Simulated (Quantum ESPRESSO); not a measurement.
## Calcium: heat capacity C_V against temperature, fitted and tested on a withheld row

System: Calcium, 1 Ca in the cell, space group Fm-3m. Cell as run: a = 3.774, b = 3.774, c = 3.774 Å, angles 60.0, 60.0, 60.0°, 1 atoms. From the study “Calcium (Fm-3m): from the cell to the phonon bands”.

Method: DFT LDA, scalar-relativistic, plane waves, PseudoDojo norm-conserving pseudopotentials (Quantum ESPRESSO 7.5). Settings shared by all rows: cutoff 72 Ry, 12×12×12 k-mesh, Marzari-Vanderbilt occupations, smearing width 0.02 Ry, 4×4×4 q-mesh, acoustic sum rule “simple”, DOS mesh 15×15×15. These are harmonic frequencies at zero temperature: anharmonic shifts and linewidths and thermal expansion are left out.

Harmonic thermodynamic functions per atom, summed over the density of states scaled to three modes an atom; melting is ignored.

The table, with one value held back:

```
temperature (K)  heat capacity C_V (J/mol-atom/K)
              0                              0.00
             50                             10.78
            100                             19.52
            200                             23.39
            300                             24.24
            400                                 ?
            500                             24.68
            600                             24.76
            700                             24.81
            800                             24.84
            900                             24.86
           1000                             24.88
```

Q: Choose a law, fit it, and give the withheld heat capacity C_V (temperature = 400 K).

**Law.** At high temperature the harmonic heat capacity approaches 3R as C_V = 3R (1 − Θ²/20T² + b/T⁴), a parabola in 1/T², with Θ the second-moment Debye temperature. Only rows above 0.85 × 3R are used. In symbols, C_V = c0 + c1 w + c2 w², w = 10⁴/T², with heat capacity C_V in J/mol-atom/K.

**Fit.** Least squares on 8 rows gives c0 = 24.9399, c1 = -6.4199 and c2 = 0.88755.

```
temperature (K)         w  computed     fit  computed − fit
            200      0.25     23.39  23.390           0.000
            300   0.11111     24.24  24.238           0.002
            500      0.04     24.68  24.685          -0.005
            600  0.027778     24.76  24.762          -0.002
            700  0.020408     24.81  24.809           0.001
            800  0.015625     24.84  24.840           0.000
            900  0.012346     24.86  24.861          -0.001
           1000      0.01     24.88  24.876           0.004
```

The intercept, 24.94, stands against 3R = 24.94 J/(mol K). From the linear term, Θ = √(−20 × 10⁴ c1 / c0) = 227 K.

**Prediction.** At temperature = 400 K, w = 0.0625, so the law predicts 24.542 J/mol-atom/K. The computed value is 24.54 J/mol-atom/K, within one unit of its last digit of the prediction. The row lies between fitted rows, so this is an interpolation. The miss is of the size of the rounding of the printed values.

Wall times in the study that this comes from, which may hold more runs than are used here (LDA, Ca, 1 atom, k-mesh 12×12×12, cutoff 72 Ry), on shared hosts:

| program | run | q-mesh | hardware | wall time |
| --- | --- | --- | --- | --- |
| Quantum ESPRESSO's pw.x | SCF | – | 4 MPI ranks of Intel Xeon at 2.70GHz | 14 s |
| Quantum ESPRESSO's ph.x | phonons by linear response | 4×4×4 | 4 MPI ranks of Intel Xeon at 2.70GHz | 52 min |
| Quantum ESPRESSO's matdyn.x | phonon density of states | 4×4×4 | 1 thread of Intel Xeon at 2.70GHz | 3.3 s |

Each time is that of one step. Some steps read the files of earlier runs, which need not all be listed here.

[Host names and launcher messages were left out of these logs when they were recorded.]

[Logs are printed without paths, hosts, clocks, repeated set-up lines and the standing remarks that a program may print on its own settings, such as how far it seeks lower states.]

[Hosts, paths, dates, database ids (printed as entryN), source tags and the programs' standing remarks are cut or masked in the printed files.]
